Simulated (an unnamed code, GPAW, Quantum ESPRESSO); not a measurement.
# Bands by layer and vacuum level of the (311) face of fcc Al (9-atom slab), part 3 of 7

Wanted: the bands by layer, the work function or ionisation potential, and valence spectra of the (311) face of fcc Al (9-atom slab).

unnamed code, Quantum ESPRESSO 7.5 and GPAW 26.7.0; DFT, LDA, plane-wave PAW, default files, scalar-relativistic (the session's first sound run).

So far, work function, upper face (eV): step 3 (relaxing the atoms) 4.48.

## (4) Bands by layer (continued)

Regions along c: top from 14.7 to 21.6 Å, middle from 11.1 to 14.7 Å.

States with weight above 0.08 nearest the zero at (½,0) of the zone, within the window kept, -8.0 to 3.0 eV (levels that the program groups as degenerate share a row):

| E (eV) | weight, total | weight, top | weight, middle |
| --- | --- | --- | --- |
| -2.27 | 1.00 | 0.37 | 0.26 |
| -1.72 | 1.00 | 0.39 | 0.21 |
| -0.70 | 1.00 | 0.28 | 0.43 |
| -0.59 | 1.00 | 0.37 | 0.27 |
| -0.26 | 1.00 | 0.38 | 0.25 |
| -0.21 | 1.00 | 0.39 | 0.22 |
| 1.08 | 1.00 | 0.34 | 0.32 |
| 1.14 | 1.00 | 0.35 | 0.30 |
| 1.60 | 1.00 | 0.39 | 0.22 |
| 1.89 | 1.00 | 0.39 | 0.22 |

States with weight above 0.08 nearest the zero at Γ of the zone, within the window kept, -8.0 to 3.0 eV (levels that the program groups as degenerate share a row):

| E (eV) | weight, total | weight, top | weight, middle |
| --- | --- | --- | --- |
| -3.52 | 1.00 | 0.39 | 0.22 |
| -2.96 | 1.00 | 0.35 | 0.30 |
| -2.39 | 1.00 | 0.34 | 0.32 |
| -1.99 | 1.00 | 0.37 | 0.26 |
| -0.80 | 1.00 | 0.41 | 0.18 |
| -0.74 | 1.00 | 0.34 | 0.32 |
| -0.37 | 1.00 | 0.33 | 0.33 |
| 1.12 | 1.00 | 0.40 | 0.20 |
| 1.60 | 1.00 | 0.38 | 0.24 |
| 2.33 | 1.00 | 0.38 | 0.22 |

States with weight above 0.08 nearest the zero at (0,½) of the zone, within the window kept, -8.0 to 3.0 eV (levels that the program groups as degenerate share a row):

```
E (eV)  weight, total  weight, top  weight, middle
 -7.14           1.00         0.35            0.30
 -7.02           1.00         0.34            0.33
 -5.44           1.00         0.31            0.37
 -5.24           1.00         0.34            0.31
 -3.23           1.00         0.38            0.23
 -3.12           1.00         0.41            0.18
 -1.57           1.00         0.39            0.21
 -0.80           1.00         0.36            0.28
  1.14           1.00         0.36            0.27
  1.58           1.00         0.39            0.23
```

States with weight above 0.08 nearest the zero at (½,½) of the zone, within the window kept, -8.0 to 3.0 eV (levels that the program groups as degenerate share a row):

```
E (eV)  weight, total  weight, top  weight, middle
 -2.27           1.00         0.37            0.26
 -1.72           1.00         0.39            0.21
 -0.70           1.00         0.28            0.43
 -0.59           1.00         0.37            0.27
 -0.26           1.00         0.38            0.25
 -0.21           1.00         0.39            0.22
  1.08           1.00         0.34            0.32
  1.14           1.00         0.35            0.30
  1.60           1.00         0.39            0.22
  1.89           1.00         0.39            0.22
```

The largest force component on a free atom is 0.037 eV/Å, a little over the usual target of 0.03 eV/Å. At the Fermi level the DOS is 3.70 states/eV a cell, and on the broadened curves Al 3p holds 70 % of the total there.

## (5) The same cell in Quantum ESPRESSO

This step: DFT, LDA, plane waves, ultrasoft GBRV pseudopotentials, scalar-relativistic (Quantum ESPRESSO 7.5).

The main run's cell is run in Quantum ESPRESSO, with other potentials, to see which digits hang on the program.

The input, scf.in:

```
&control
  calculation = 'scf'
  prefix = 'pes'
  outdir = './tmp'
  pseudo_dir = './pp'
  tprnfor = .true.
/
&system
  ibrav = 0
  nat = 9
  ntyp = 1
  ecutwfc = 40.0
  ecutrho = 200.0
  occupations = 'smearing'
  nbnd = 25
  smearing = 'fd'
  degauss = 0.00367
/
&electrons
  conv_thr = 5.4e-08
  mixing_beta = 0.3
  electron_maxstep = 120
  mixing_mode = 'local-TF'
/
ATOMIC_SPECIES
Al 26.9815 al_lda_v1.uspp.F.UPF
CELL_PARAMETERS angstrom
 2.863506692 -0.000000000 0.000000000
 -4.295260038 4.748588641 0.000000000
 0.000000000 0.000000000 25.768026849
ATOMIC_POSITIONS crystal
Al 0.640217554 0.760145036 0.683901779
Al 0.455842371 0.303894914 0.642601329
Al 0.274565251 0.849710167 0.591702603
Al 0.090909091 0.393939394 0.547384434
Al 0.909090909 0.939393939 0.500000000
Al 0.727272727 0.484848485 0.452615566
Al 0.543616567 0.029077711 0.408297397
Al 0.362339448 0.574892965 0.357398671
Al 0.177964265 0.118642843 0.316098221
K_POINTS automatic
18 18 1 0 0 0
```

The run is started by

```bash
$ OMP_NUM_THREADS=1 mpirun -n 4 pw.x -nk 4 -in scf.in > scf.out
```

Numbers of over 12 decimals in the logs are rounded to 6 here.

The log of the run:

```text
Program PWSCF v.7.5 starts

     This program is part of the open-source Quantum ESPRESSO suite
     for quantum simulation of materials; please cite
         "P. Giannozzi et al., J. Phys.:Condens. Matter 21 395502 (2009);
         "P. Giannozzi et al., J. Phys.:Condens. Matter 29 465901 (2017);
         "P. Giannozzi et al., J. Chem. Phys. 152 154105 (2020);
          URL
     in publications or presentations arising from this work. More details at

     Parallel version (MPI & OpenMP), running on       4 processor cores
     Number of MPI processes:                 4
     Threads/MPI process:                     1

     MPI processes distributed on     1 nodes
     118181 MiB available memory on the printing compute node when the environment starts

     Current dimensions of program PWSCF are:
     Max number of different atomic species (ntypx) = 10
     Max number of k-points (npk) =  40000
     Max angular momentum in pseudopotentials (lmaxx) =  4
     Message from routine setup:
     using ibrav=0 with symmetry is DISCOURAGED, use correct ibrav instead

     K-points division:     npool     =       4
     Subspace diagonalization in iterative solution of the eigenvalue problem:
     a serial algorithm will be used

     G-vector sticks info
     --------------------
     sticks:   dense  smooth     PW     G-vecs:    dense   smooth      PW
     Sum         781     615    199               112915    80763   14865

     Using Slab Decomposition

     bravais-lattice index     =            0
     lattice parameter (alat)  =       5.4112  a.u.
     unit-cell volume          =    2364.5065 (a.u.)^3
     number of atoms/cell      =            9
     number of atomic types    =            1
     number of electrons       =        27.00
     number of Kohn-Sham states=           25
     kinetic-energy cutoff     =      40.0000  Ry
     charge density cutoff     =     200.0000  Ry
     scf convergence threshold =      5.4E-08
     mixing beta               =       0.3000
     number of iterations used =            8  local-TF  mixing
     Exchange-correlation= SLA  PZ   NOGX NOGC
                           (   1   1   0   0   0   0   0)

     celldm(1)=   5.411243  celldm(2)=   0.000000  celldm(3)=   0.000000
     celldm(4)=   0.000000  celldm(5)=   0.000000  celldm(6)=   0.000000

     crystal axes: (cart. coord. in units of alat)
               a(1) = (   1.000000  -0.000000   0.000000 )
               a(2) = (  -1.500000   1.658312   0.000000 )
               a(3) = (   0.000000   0.000000   8.998766 )

     reciprocal axes: (cart. coord. in units 2 pi/alat)
               b(1) = (  1.000000  0.904534 -0.000000 )
               b(2) = (  0.000000  0.603023 -0.000000 )
               b(3) = ( -0.000000 -0.000000  0.111126 )

     PseudoPot. # 1 for Al read from file:
     ./pp/al_lda_v1.uspp.F.UPF
     Pseudo is Ultrasoft + core correction, Zval =  3.0
     Generated by new atomic code, or converted to UPF format
     Using radial grid of  893 points,  3 beta functions with:
                l(1) =   0
                l(2) =   1
                l(3) =   2
     Q(r) pseudized with  8 coefficients,  rinner =    0.900   0.900   0.900
                                                       0.900   0.900

     atomic species   valence    mass     pseudopotential
     Al                3.00    26.98150     Al( 1.00)

      2 Sym. Ops. (no inversion) found

   Cartesian axes

     site n.     atom                  positions (alat units)
         1        Al     tau(   1) = (  -0.5000000   1.2605579   6.1542721  )
         2        Al     tau(   2) = (   0.0000000   0.5039527   5.7826190  )
         3        Al     tau(   3) = (  -1.0000000   1.4090849   5.3245933  )
         4        Al     tau(   4) = (  -0.5000000   0.6532746   4.9257845  )
         5        Al     tau(   5) = (  -0.5000000   1.5578086   4.4993830  )
         6        Al     tau(   6) = (  -0.0000000   0.8040303   4.0729816  )
         7        Al     tau(   7) = (   0.5000000   0.0482199   3.6741728  )
         8        Al     tau(   8) = (  -0.5000000   0.9533521   3.2161470  )
         9        Al     tau(   9) = (   0.0000000   0.1967469   2.8444939  )

     number of k points=    91  Fermi-Dirac smearing, width (Ry)=  0.0037
                       cart. coord. in units 2pi/alat
        k(    1) = (   0.0000000   0.0000000   0.0000000), wk =   0.0061728
        k(    2) = (   0.0000000   0.0335013   0.0000000), wk =   0.0123457
        k(    3) = (   0.0000000   0.0670025   0.0000000), wk =   0.0123457
        k(    4) = (   0.0000000   0.1005038   0.0000000), wk =   0.0123457
        k(    5) = (   0.0000000   0.1340050   0.0000000), wk =   0.0123457
        k(    6) = (   0.0000000   0.1675063   0.0000000), wk =   0.0123457
        k(    7) = (   0.0000000   0.2010076   0.0000000), wk =   0.0123457
        k(    8) = (   0.0000000   0.2345088   0.0000000), wk =   0.0123457
        k(    9) = (   0.0000000   0.2680101   0.0000000), wk =   0.0123457
        k(   10) = (   0.0000000  -0.3015113   0.0000000), wk =   0.0061728
        k(   11) = (   0.0555556   0.0502519   0.0000000), wk =   0.0246914
        k(   12) = (   0.0555556   0.0837532   0.0000000), wk =   0.0246914
        k(   13) = (   0.0555556   0.1172544   0.0000000), wk =   0.0246914
        k(   14) = (   0.0555556   0.1507557   0.0000000), wk =   0.0246914
        k(   15) = (   0.0555556   0.1842569   0.0000000), wk =   0.0246914
        k(   16) = (   0.0555556   0.2177582   0.0000000), wk =   0.0246914
[...]
k(   84) = (   0.4444444   0.2345088   0.0000000), wk =   0.0246914
        k(   85) = (   0.4444444   0.2680101   0.0000000), wk =   0.0246914
        k(   86) = (   0.4444444   0.3015113   0.0000000), wk =   0.0123457
        k(   87) = (  -0.5000000  -0.4522670   0.0000000), wk =   0.0123457
        k(   88) = (  -0.5000000  -0.4187658   0.0000000), wk =   0.0246914
        k(   89) = (  -0.5000000  -0.3852645   0.0000000), wk =   0.0246914
        k(   90) = (  -0.5000000  -0.3517632   0.0000000), wk =   0.0246914
        k(   91) = (  -0.5000000  -0.3182620   0.0000000), wk =   0.0246914

     Dense  grid:   112915 G-vectors     FFT dimensions: (  25,  60, 225)

     Smooth grid:    80763 G-vectors     FFT dimensions: (  24,  50, 200)

     Initial potential from superposition of free atoms

     starting charge      26.9803, renormalised to      27.0000

     negative rho (up, down):  2.655E-04 0.000E+00
[...]
Davidson diagonalization with overlap
     ethr =  2.13E-10,  avg # of iterations =  2.1

     negative rho (up, down):  3.291E-04 0.000E+00

     End of self-consistent calculation

          k = 0.0000 0.0000 0.0000 ( 10165 PWs)   bands (ev):

   -10.1614  -9.3180  -8.0056  -6.2982  -4.2314  -3.7883  -3.7066  -2.9347
    -2.8314  -2.2682  -1.6978  -1.2956  -0.0959  -0.0488   0.3336   1.8235
     2.3083   3.0465   4.2608   4.4336   4.6363   5.2057   5.3172   6.6202
     6.8299

          k = 0.0000 0.0335 0.0000 ( 10170 PWs)   bands (ev):

   -10.1413  -9.2981  -7.9862  -6.2804  -4.4234  -4.2371  -3.5312  -3.0251
    -2.4679  -2.2078  -1.9013  -0.8637  -0.5152  -0.0342   0.7979   1.5296
     2.4387   3.2631   3.9558   4.2914   5.0839   5.2231   5.3864   6.2455
     6.8879

          k = 0.0000 0.0670 0.0000 ( 10164 PWs)   bands (ev):

   -10.0808  -9.2383  -7.9281  -6.2282  -5.0615  -4.3912  -3.9535  -2.9771
    -2.3067  -1.9512  -1.4989  -1.0916  -0.1309  -0.0462   1.0830   1.4351
     2.5844   3.3278   3.8899   4.3479   5.1547   5.3343   5.7295   5.9446
     6.9163

          k = 0.0000 0.1005 0.0000 ( 10142 PWs)   bands (ev):

    -9.9802  -9.1388  -7.8316  -6.1484  -5.6575  -4.8818  -3.9847  -3.5282
    -1.9890  -1.7051  -1.4602  -0.6382  -0.1294   0.4258   0.8821   1.9914
     2.8083   2.8932   4.4397   4.4861   4.9327   5.4409   5.6478   6.4488
     6.8611

          k = 0.0000 0.1340 0.0000 ( 10160 PWs)   bands (ev):

    -9.8394  -8.9999  -7.6978  -6.2730  -5.9815  -5.4213  -4.0800  -3.8879
    -2.2776  -1.8015  -0.6783  -0.3624   0.1268   0.4283   1.4911   2.1897
     2.6154   3.3047   4.4852   4.5999   5.1619   5.5692   5.7894   6.4155
     6.7883

          k = 0.0000 0.1675 0.0000 ( 10140 PWs)   bands (ev):

    -9.6587  -8.8219  -7.5288  -6.7829  -5.9349  -5.8607  -4.5529  -3.8198
[...]
6.6342

          k = 0.0000 0.2010 0.0000 ( 10132 PWs)   bands (ev):

[...]
6.8366

          k = 0.0000 0.2345 0.0000 ( 10114 PWs)   bands (ev):

[...]
6.4285

          k = 0.0000 0.2680 0.0000 ( 10122 PWs)   bands (ev):

[...]
6.3770

          k = 0.0000-0.3015 0.0000 ( 10104 PWs)   bands (ev):

[...]
6.3598

          k = 0.0556 0.0503 0.0000 ( 10164 PWs)   bands (ev):

[...]
6.2889

          k = 0.0556 0.0838 0.0000 ( 10160 PWs)   bands (ev):

[...]
6.1821

          k = 0.0556 0.1173 0.0000 ( 10170 PWs)   bands (ev):

[...]
6.4245

          k = 0.0556 0.1508 0.0000 ( 10151 PWs)   bands (ev):

[...]
6.2919

          k = 0.0556 0.1843 0.0000 ( 10146 PWs)   bands (ev):

[...]
6.0991

          k = 0.0556 0.2178 0.0000 ( 10128 PWs)   bands (ev):

[...]
6.2586

          k = 0.0556 0.2513 0.0000 ( 10103 PWs)   bands (ev):

[...]
k = 0.0556-0.0168 0.0000 ( 10162 PWs)   bands (ev):

[...]
k = 0.1111-0.0670 0.0000 ( 10168 PWs)   bands (ev):

[...]
k = 0.1111-0.0335 0.0000 ( 10138 PWs)   bands (ev):

[...]
k = 0.1667-0.1173 0.0000 ( 10146 PWs)   bands (ev):

[...]
k = 0.1667-0.0838 0.0000 ( 10132 PWs)   bands (ev):

[...]
k = 0.1667-0.0503 0.0000 ( 10140 PWs)   bands (ev):

[...]
k = 0.1667-0.0168 0.0000 ( 10151 PWs)   bands (ev):

[...]
k = 0.2222-0.1005 0.0000 ( 10122 PWs)   bands (ev):

[...]
k = 0.2222-0.0670 0.0000 ( 10121 PWs)   bands (ev):

[...]
k = 0.2222-0.0335 0.0000 ( 10136 PWs)   bands (ev):

[...]
k = 0.2222-0.0000 0.0000 ( 10139 PWs)   bands (ev):

[...]
k = 0.2778-0.0503 0.0000 ( 10113 PWs)   bands (ev):

[...]
k = 0.2778-0.0168 0.0000 ( 10125 PWs)   bands (ev):

[...]
k = 0.3333-0.0000 0.0000 ( 10111 PWs)   bands (ev):

[...]
k = 0.4444 0.4690 0.0000 ( 10024 PWs)   bands (ev):

[...]
k = 0.4444 0.5025 0.0000 ( 10046 PWs)   bands (ev):

[...]
k = 0.4444 0.5360 0.0000 ( 10037 PWs)   bands (ev):

[...]
k = 0.4444 0.5695 0.0000 ( 10054 PWs)   bands (ev):

[...]
k = 0.4444 0.6030 0.0000 ( 10061 PWs)   bands (ev):

[...]
k = 0.4444 0.2345 0.0000 ( 10036 PWs)   bands (ev):

[...]
4.8189

          k = 0.4444 0.2680 0.0000 ( 10020 PWs)   bands (ev):

[...]
4.6763

          k = 0.4444 0.3015 0.0000 (  9996 PWs)   bands (ev):

[...]
4.8964

          k =-0.5000-0.4523 0.0000 ( 10042 PWs)   bands (ev):

[...]
4.3246

          k =-0.5000-0.4188 0.0000 ( 10040 PWs)   bands (ev):

[...]
4.5728

          k =-0.5000-0.3853 0.0000 ( 10041 PWs)   bands (ev):

[...]
-1.8712  -1.5340  -1.1490  -0.6798  -0.1687   0.2965   0.4800   1.0331
     1.3541   2.1878   2.4927   2.5817   2.7436   3.0918   3.5611   4.1335
     4.3408

          k =-0.5000-0.3518 0.0000 ( 10050 PWs)   bands (ev):

    -5.6807  -4.8604  -4.6381  -3.8574  -3.6109  -3.5315  -2.8999  -2.4695
    -1.9402  -1.6622  -0.8395  -0.5450   0.0605   0.3782   0.5149   1.2621
     1.6308   1.8367   2.2478   2.3283   2.5563   3.0413   3.6007   3.8454
     4.1603

          k =-0.5000-0.3183 0.0000 ( 10035 PWs)   bands (ev):

    -5.7197  -4.8986  -4.3409  -3.9877  -3.6170  -3.5108  -3.1919  -2.2680
    -2.0394  -1.8525  -0.6236  -0.4614   0.1023   0.4765   0.9753   1.1592
     1.4185   1.9468   2.0626   2.1190   2.4643   2.9086   3.5422   3.9486
     4.1864

     the Fermi energy is     0.7037 ev

!    total energy              =     -59.65282054 Ry
     estimated scf accuracy    <          7.2E-09 Ry
     smearing contrib. (-TS)   =      -0.00221293 Ry
     internal energy E=F+TS    =     -59.65060761 Ry

     The total energy is F=E-TS. E is the sum of the following terms:
     one-electron contribution =    -483.60246119 Ry
     hartree contribution      =     248.41514407 Ry
     xc contribution           =     -37.71267375 Ry
     ewald contribution        =     213.24938326 Ry

     convergence has been achieved in  15 iterations

     negative rho (up, down):  3.291E-04 0.000E+00

     Forces acting on atoms (cartesian axes, Ry/au):

     atom    1 type  1   force =     0.00000000   -0.00045093   -0.00158245
     atom    2 type  1   force =     0.00000000    0.00093343    0.00085913
     atom    3 type  1   force =     0.00000000   -0.00028390   -0.00059636
     atom    4 type  1   force =     0.00000000    0.00007553   -0.00167867
     atom    5 type  1   force =     0.00000000   -0.00000171   -0.00000038
     atom    6 type  1   force =     0.00000000   -0.00007563    0.00167793
     atom    7 type  1   force =     0.00000000    0.00028584    0.00059634
     atom    8 type  1   force =     0.00000000   -0.00093359   -0.00086022
     atom    9 type  1   force =     0.00000000    0.00045094    0.00158469

     Total force =     0.003894     Total SCF correction =     0.000082

     XML data file, charge density, pseudopotentials, collected wavefunctions

     Called by init_run:

     Called by electrons:

     Called by c_bands:

     Called by *egterg:

     Called by h_psi:

     General routines

     Parallel routines

=------------------------------------------------------------------------------=
   JOB DONE.
=------------------------------------------------------------------------------=
```

This step gave:

```
free energy  : -811.6180 eV
Fermi energy : 0.7037 eV
```

## (6) Quantum ESPRESSO: planar potential

pp.x writes the bare plus Hartree potential and average.x takes its planar mean, whose flat part in the vacuum is the vacuum level.

The input, pp.in:

```
&inputpp
  prefix = 'pes'
  outdir = './tmp'
  filplot = 'v.dat'
  plot_num = 11
/
```

The input, average.in:

```
1
v.dat
1.0
400
3
3.779
```

The run is started by

```bash
$ OMP_NUM_THREADS=1 pp.x -in pp.in > pp.out
$ OMP_NUM_THREADS=1 average.x < average.in > average.out
```

The log of the run:

```text
[banner, memory and clock lines left out]
Program POST-PROC v.7.5 starts

          URL

     ./tmp/pes.save/

     IMPORTANT: XC functional enforced from input :
     Exchange-correlation= PZ
                           (   1   1   0   0   0   0   0)
     Any further DFT definition will be discarded
     Please, verify this is what you really want

     G-vector sticks info

     negative rho (up, down):  3.291E-04 0.000E+00

     Calling punch_plot, plot_num =  11
     Writing data to file  v.dat
     Message from routine chdens:
     namelist plot not found or invalid, exiting
```

This step gave:

| Item | Value |
| --- | --- |
| work function, upper face | 4.478 eV |
| work function, lower face | 4.478 eV |

The planar mean, electrostatic potential oscillates, so the rows of the table below give means over windows of 1.22 Å about each position, cut where the curve ends. Its maxima inside the range that stand out by 2 % of the span (Å: eV): 9.9: -4.95, 11.1: -6.61, 12.3: -5.82, 13.5: -5.82, 14.7: -6.61, 15.9: -4.95. Its minima: 9.1: -7.78, 10.6: -7.49, 11.7: -7.63, 12.9: -7.43, 14.1: -7.63, 15.2: -7.49, 16.7: -7.78.

From the Fermi level. Table of planar mean, electrostatic potential by z; means over each step:

```csv
z (Å),"planar mean, electrostatic potential (eV)"
0.61,4.48
1.83,4.48
3.05,4.48
4.27,4.48
5.49,4.42
6.71,3.28
7.93,-4.62
9.15,-7.06
10.37,-6.45
11.59,-6.96
12.81,-6.63
14.03,-6.86
15.25,-6.65
16.47,-6.78
17.69,-5.55
18.91,2.81
20.13,4.39
21.35,4.47
22.57,4.48
23.79,4.48
25.01,4.48
```

(Continued in part 4 of 7.)

[Logs are printed without paths, hosts, clocks, repeated set-up lines and the standing remarks that a program may print on its own settings, such as how far it seeks lower states.]

[Hosts, paths, dates, database ids (printed as entryN), source tags and the programs' standing remarks are cut or masked in the printed files.]

[Maps of the electrostatic potential energy from the unnamed code leave out the sawtooth potential of an applied field or a dipole correction, so their vacuum need not be flat; work functions include it.]
